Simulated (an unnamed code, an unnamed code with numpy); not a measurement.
# GaP: band edges, effective masses and transport, part 2 of 2

Wanted: the gap, valleys, effective masses and constant-relaxation-time transport of GaP.

unnamed code; DFT LDA, scalar-relativistic, plane waves, norm-conserving pseudopotentials.

So far. Step 2 (A first look on a coarse mesh): The cell starts stretched (-2.9 GPa), and the mesh shows a gap of 1.50 eV. Step 4 (Bands over the whole zone): The path shows an indirect gap of 1.45 eV (valence top at Γ, conduction bottom between Γ and X). The least direct gap is 1.60 eV.

## (7) Curvature at the band edges

The curvature is taken from levels at small steps around each extremum, in 13 directions and at two step lengths.

Contents of input.yaml:

```yaml
crystal:
  lattice:
    - [0.0, 2.72525, 2.72525]
    - [2.72525, 0.0, 2.72525]
    - [2.72525, 2.72525, 0.0]
  atoms:
    - { symbol: Ga, position: [0.0, 0.0, 0.0] }
    - { symbol: P, position: [0.75, 0.75, 0.75] }
kpoints:
  mp_grid: { grid: [8, 8, 8] }
hamiltonian:
  xc: lda
  pseudopotentials: { kind: nc }
scf:
  occupations: { method: gaussian, width: 0.01 }
  n_extra_bands: 8
output:
  eigenvalues: true
  eigenstates:
    kpoints:
      - [0.0, 0.426396251, 0.426396251]
      - [0.0, 0.429866147, 0.429866147]
      - [0.003469896, 0.426396251, 0.429866147]
      - [0.003469896, 0.429866147, 0.426396251]
      - [0.002453587, 0.428849838, 0.431303425]
      - [-0.002453587, 0.428849838, 0.426396251]
      - [0.002453587, 0.431303425, 0.428849838]
      - [-0.002453587, 0.426396251, 0.428849838]
      [... 204 more points cut here ...]
checkpoint:
  read: start.run
  write: ck
  compress: false
  write_wavefunctions: false
  write_every: 100000
```

The run is started by

```sh
> dft run input.yaml --threads 4 --pin off --max-ram 9216MiB --backend cpu --events-out ev --progress --plain --runs-dir out
```

Log:

```text
[...]
Crystal: 2 atoms, lattice volume = 40.481 Å³
Basis set: ecut = 1088.45545 eV, 3287 PW (Γ)
Bands: 17, of which v1, the nominal top of the filled ones, is band 9 counted from 1 (8 counted from 0)
Symmetry: 24 space group operations
[...]
k-points: 29 of 512 (time reversal used)
[...]
SCF iter   2: F=-2268.037233 eV  HF=-2268.037233 eV  |F-HF|=6.93e-10  |Δ(HF+E_count)|=   3.66e-8  Δρ=2.19e-6  dr2=1.13e-9  ethr=2.34e-10  ⟨swp⟩=4.0  Hψ=1540  notcnv=0
SCF 1 converged in 2 iterations: F = -2268.037233 eV  dr2 = 1.13e-9
[...]
SCF converged after 2 iterations
Free energy (F): -2268.037233 eV
[...]
Internal energy: -2268.037233 eV  (E = F + TS)
E sigma→0 (E₀):  -2268.037233 eV
Fermi energy:    8.109658 eV
[...]
--- Band table (eV; the first three rows and the last of 29) ---
  k-point 0: bands = [... 5 lower, -5.1592, 7.3598, 7.3598, 7.3598, 8.9630, 11.1560, 11.1560, 11.1560, ... 4 higher]
  k-point 1: bands = [... 5 lower, -4.9570, 5.6820, 7.1264, 7.1264, 9.6383, 11.5079, 11.5079, 11.7023, ... 4 higher]
  k-point 2: bands = [... 5 lower, -4.3822, 3.4237, 6.6893, 6.6893, 9.3494, 12.0166, 12.0166, 13.5393, ... 4 higher]
  k-point 28: bands = [... 5 lower, -2.0652, 0.7153, 3.7437, 3.8913, 11.9582, 12.1250, 13.3270, 13.3710, ... 4 higher]
```

Elapsed: 11 s, on 4 threads of Arm Neoverse V2, shared host; peak memory 0.53 GiB.

This step gave:

- gap: 1.448 eV
- least direct gap at the extrema: 1.603 eV

Principal masses from central differences at 0.008 and 0.03 1/Å; none where several bands meet, where no mass tensor could be fitted or where the gap at the point is too small for a parabola. Band extrema:

```tsv
band	point	k1	k2	k3	valleys in the zone	degeneracy	E - E_VBM (eV)	direct gap there (eV)	m1 (m_e)	m2 (m_e)	m3 (m_e)	DOS mass of one valley (m_e)	conductivity mass (m_e)	non-parabolicity (1/eV)
conduction	Γ-X 0.85	0	0.4264	0.4264	6	1	1.448	4.061	0.224	0.224	1.05	0.375	0.304	-
conduction	L	0	0	-0.5	4	1	1.502	2.63	0.129	0.129	1.8	0.31	0.187	-
conduction	Γ	0	0	0	1	1	1.603	1.603	0.1	0.1	0.1	0.1	0.1	0.85
valence	Γ	0	0	0	1	3	0	1.603	-	-	-	-	-	-
```

Cartesian directions of the cell. Directional masses, by row:

```tsv
band	point	branch from the edge	offset from the edge (eV)	m along 100 (m_e)	m along 010 (m_e)	m along 001 (m_e)	m along 110 (m_e)	m along 101 (m_e)	m along 011 (m_e)	m along 111 (m_e)
conduction	Γ-X 0.85	1	0	1.06	0.224	0.224	0.369	0.369	0.224	0.304
conduction	L	1	0	0.187	0.187	0.187	0.338	0.129	0.129	0.144
conduction	Γ	1	0	0.1	0.1	0.1	0.1	0.1	0.1	0.1
valence	Γ	1	0	0.373	0.373	0.373	2.71	2.71	2.71	0.879
valence	Γ	2	0	0.373	0.373	0.373	0.373	0.373	0.373	0.879
valence	Γ	3	0	0.0974	0.0974	0.0974	0.0795	0.0795	0.0795	0.0749
```

The band alignment (eV, zero at the valence-band maximum):

```tsv
	energy (eV)
conduction Γ-X 0.85	1.45
conduction L	1.50
conduction Γ	1.60
valence Γ	0.00
valence Γ	0.00
valence Γ	0.00
```

The refined gap is 1.448 eV, 52 meV under the value on the ground-state mesh, which misses an extremum. The valence top is threefold here, which spin–orbit coupling would split.

## (8) Transport from the interpolated bands

The bands are interpolated by star functions and summed on a fine mesh. With rigid bands and one relaxation time τ, the Seebeck coefficient is free of τ and the conductivities scale with it.

This step: DFT LDA, scalar-relativistic, plane waves, norm-conserving pseudopotentials (unnamed code with numpy post-processing).

This step gave:

- hole density-of-states mass at 300 K: 1.19 m_e, all valleys
- electron density-of-states mass at 300 K: 1.28 m_e, all valleys; rough where light
- gap used: 1.448 eV

Rigid bands, constant relaxation time; rows that the mesh does not resolve are left out; x, y and z agree. Transport, by row, the first 40 of 48 rows:

```tsv
T (K)	doping (cm^-3, + holes)	mu - E_VBM (eV)	S x (uV/K)	sigma/tau x (1/(Ω m s))	kappa_e/tau x (W/(m K s))	S² sigma/tau x (W/(m K² s))	R_H, B along z (cm³/C)	Lorenz number (1e-8 V²/K²)	conductivity mass (m_e)	minority/majority carriers	mean S with tau ~ 1/DOS (uV/K)
300	-1.00e21	1.661	-58.1	7.97e19	5.73e14	2.69e11	-0.00501	2.4	0.353	4.00e-30	-30.9
300	-3.00e20	1.55	-105	2.52e19	1.66e14	2.77e11	-0.0177	2.2	0.336	9.80e-28	-65.1
300	-1.00e20	1.492	-172.2	8.58e18	5.40e13	2.55e11	-0.0536	2.1	0.328	2.80e-26	-117.2
300	-3.00e19	1.448	-260.8	2.61e18	1.62e13	1.77e11	-0.179	2.06	0.324	5.00e-25	-196.3
300	-1.00e19	1.416	-350	8.75e17	5.38e12	1.07e11	-0.536	2.05	0.322	5.30e-24	-282.6
300	-3.00e18	1.384	-451.7	2.63e17	1.61e12	5.37e10	-1.79	2.04	0.321	6.20e-23	-383.3
300	-1.00e18	1.355	-545.8	8.78e16	5.37e11	2.61e10	-5.36	2.04	0.321	5.70e-22	-477.1
300	-1.00e17	1.295	-743.9	8.78e15	5.37e10	4.86e9	-53.7	2.04	0.321	5.70e-20	-675.1
300	1.00e17	0.1497	744.1	6.32e15	4.19e10	3.50e9	73.9	2.21	0.446	5.70e-20	661.4
300	1.00e18	0.0899	546	6.32e16	4.20e11	1.89e10	7.38	2.21	0.446	5.70e-22	463.3
300	3.00e18	0.0609	452	1.90e17	1.26e12	3.89e10	2.45	2.21	0.444	6.20e-23	369.4
300	1.00e19	0.028	350.6	6.40e17	4.21e12	7.86e10	0.725	2.2	0.441	5.20e-24	268.6
300	3.00e19	-0.0054	262.2	1.96e18	1.26e13	1.35e11	0.234	2.15	0.432	4.70e-25	183.6
300	1.00e20	-0.051	174	6.80e18	4.10e13	2.06e11	0.0646	2.01	0.415	2.40e-26	117.1
300	3.00e20	-0.1126	96.4	2.12e19	1.27e14	1.97e11	0.0193	1.99	0.398	7.50e-28	76.3
300	1.00e21	-0.251	38.8	6.53e19	4.66e14	9.84e10	0.00523	2.38	0.432	1.10e-30	19.6
600	-1.00e21	1.648	-109.3	7.97e19	1.07e15	9.52e11	-0.00496	2.24	0.353	1.50e-15	-66.8
600	-3.00e20	1.524	-181.2	2.46e19	3.14e14	8.08e11	-0.0172	2.13	0.343	5.60e-14	-124.8
600	-1.00e20	1.447	-263.3	8.32e18	1.03e14	5.77e11	-0.0524	2.06	0.339	7.50e-13	-199.5
600	-3.00e19	1.377	-361.9	2.51e18	3.08e13	3.29e11	-0.175	2.04	0.337	9.80e-12	-294.4
600	-1.00e19	1.317	-454.9	8.39e17	1.02e13	1.74e11	-0.526	2.03	0.336	9.20e-11	-386.3
600	-3.00e18	1.254	-558.1	2.52e17	3.07e12	7.85e10	-1.75	2.03	0.336	1.00e-9	-489
600	-1.00e18	1.197	-652.6	8.40e16	1.02e12	3.58e10	-5.26	2.03	0.336	9.40e-9	-583.4
600	-1.00e17	1.078	-851	8.40e15	1.02e11	6.08e9	-52.7	2.03	0.336	9.40e-7	-781.7
600	1.00e17	0.3607	835.1	6.75e15	7.12e10	4.71e9	61.7	1.76	0.417	9.40e-7	774.6
600	1.00e18	0.2415	636.8	6.75e16	7.12e11	2.74e10	6.17	1.76	0.417	9.40e-9	576.4
600	3.00e18	0.1844	542.2	2.03e17	2.14e12	5.96e10	2.05	1.76	0.417	1.00e-9	482.1
600	1.00e19	0.1211	438.8	6.76e17	7.13e12	1.30e11	0.614	1.76	0.417	9.10e-11	379.7
600	3.00e19	0.0615	345.1	2.04e18	2.14e13	2.42e11	0.203	1.76	0.415	9.60e-12	288.8
600	1.00e20	-0.0105	244.2	6.84e18	7.24e13	4.08e11	0.0592	1.77	0.412	7.20e-13	196.4
600	3.00e20	-0.0935	156	2.06e19	2.29e14	5.00e11	0.0188	1.86	0.411	4.80e-14	121.2
600	1.00e21	-0.242	78.7	6.43e19	8.49e14	3.98e11	0.00522	2.2	0.438	8.10e-16	48
900	-1.00e21	1.625	-150.6	7.92e19	1.52e15	1.80e12	-0.00489	2.13	0.356	1.70e-10	-99.9
900	-3.00e20	1.482	-235	2.42e19	4.51e14	1.34e12	-0.0168	2.07	0.349	3.50e-9	-173.1
900	-1.00e20	1.381	-322.7	8.14e18	1.50e14	8.47e11	-0.0509	2.04	0.346	3.90e-8	-256.1
900	-3.00e19	1.282	-423.7	2.45e18	4.48e13	4.40e11	-0.17	2.03	0.345	4.70e-7	-355.2
900	-1.00e19	1.195	-517.6	8.17e17	1.49e13	2.19e11	-0.512	2.03	0.345	4.30e-6	-448.5
900	-3.00e18	1.101	-621	2.45e17	4.52e12	9.46e10	-1.71	2.05	0.345	4.80e-5	-551.6
900	-1.00e18	1.016	-714.9	8.18e16	1.61e12	4.18e10	-5.11	2.18	0.345	4.30e-4	-645.3
900	-1.00e17	0.8402	-845.1	8.80e15	1.20e12	6.28e9	-44.7	15.1	-	0.04	-759.3
```

Mean of the diagonal. The Seebeck coefficient by p-type doping:

```tsv
p-type doping (cm^-3)	300 K (μV/K)	600 K (μV/K)	900 K (μV/K)
1.0e17	744	835	782
1.0e18	546	637	683
3.0e18	452	542	589
1.0e19	351	439	486
3.0e19	262	345	392
1.0e20	174	244	289
3.0e20	96.4	156	199
1.0e21	38.8	78.7	114
```

The density of states has structure finer than the step of the table below, so its rows give means over 0.1 eV, whole bins alone (the curve runs from -1.5 to 2.94 eV). Peaks (eV: height): -1.48: 1.39, 2.82: 1.9.

Table of density of states by energy, zero at the valence-band maximum; means over each step:

```tsv
energy (eV)	density of states (states/eV/cell)
-1.4	1.30
-1.3	1.28
-1.2	1.26
-1.1	1.11
-1.0	0.874
-0.9	0.728
-0.8	0.626
-0.7	0.548
-0.6	0.468
-0.5	0.405
-0.4	0.351
-0.3	0.282
-0.2	0.211
-0.1	0.160
0.0	0.0236
0.1	0
0.2	0
0.3	0
0.4	0
0.5	0
0.6	0
0.7	0
0.8	0
0.9	0
1.0	0
1.1	0
1.2	0
1.3	0
1.4	0.00165
1.5	0.106
1.6	0.245
1.7	0.386
1.8	0.497
1.9	0.589
2.0	0.704
2.1	0.812
2.2	0.936
2.3	1.10
2.4	1.23
2.5	1.40
2.6	1.74
2.7	1.81
2.8	1.79
```

Settings: bands on 16×16×16 points, 940 star functions (5 a point), sums on 99×99×99; no shift of the gap.

The thermal density-of-states mass of electrons, 1.3 mₑ, agrees with 1.2 mₑ from the curvature and the valley count.

## (9) What came out

```
gap                                                      : 1.448 eV, indirect
valence-band maximum                                     : Γ
conduction-band minimum                                  : Γ–X at 0.85
electron masses (mₑ)                                     : 0.224, 0.224, 1.05
electron valleys                                         : 6
hole masses along [100], from the top branch down (mₑ)   : 0.373, 0.373, 0.0974
hole masses along [111], from the top branch down (mₑ)   : 0.879, 0.879, 0.0749
Seebeck coefficient at 300 K, n-type 1e19 cm⁻³ (x, y, z) : -350, -350, -350 µV/K
Seebeck coefficient at 300 K, p-type 1e19 cm⁻³ (x, y, z) : 351, 351, 351 µV/K
```

In words: GaP has an indirect gap of 1.45 eV at this level, from Γ to Γ–X at 0.85, with conductivity masses of 0.30 mₑ (from the curvature) for electrons and 0.45 mₑ (thermal average) for holes. The conduction valley is strongly anisotropic: its heaviest mass is 4.7 times its lightest. A second conduction valley lies only 0.054 eV higher, within a few kT at 300 K, so it holds a share of the electrons that grows with its mass, and the mass of the lowest valley alone does not describe them. The valence top is 3-fold degenerate, so holes have several branches whose masses depend on direction. Spin–orbit coupling, left out here, would split a branch off, which lowers the hole density of states and the p-type Seebeck coefficient. At 1e20 cm⁻³ and 300 K the power factor over τ is larger for electrons, by a factor of 1.2; equal relaxation times are assumed, which favours heavy bands. Between 1e17 and 1e18 cm⁻³ the Seebeck coefficient of holes falls by 198 µV/K, the (k/e) ln 10 = 198 µV/K a decade of a non-degenerate gas. At 300 K and 1e18 cm⁻³ the holes give a Lorenz number of 2.21e-8 V²/K², against 1.86e-8 for one parabolic band: non-parabolic or further bands raise it, and so does an edge that the interpolation resolves poorly, so the value is rough. Semilocal functionals usually give gaps that are too small, and light masses that are too light along with them. Spin–orbit coupling is left out, which can shift and split bands of the heavier elements. The cell is held at the given size, where this functional leaves a pressure of -2.9 GPa; gaps, masses and elastic constants belong to that cell.

[Launcher and loader lines and one remark on files are left out of these logs.]

[Logs are printed without paths, hosts, clocks, repeated set-up lines and the standing remarks that a program may print on its own settings, such as how far it seeks lower states.]

[Hosts, paths, dates, database ids (printed as entryN), source tags and the programs' standing remarks are cut or masked in the printed files.]
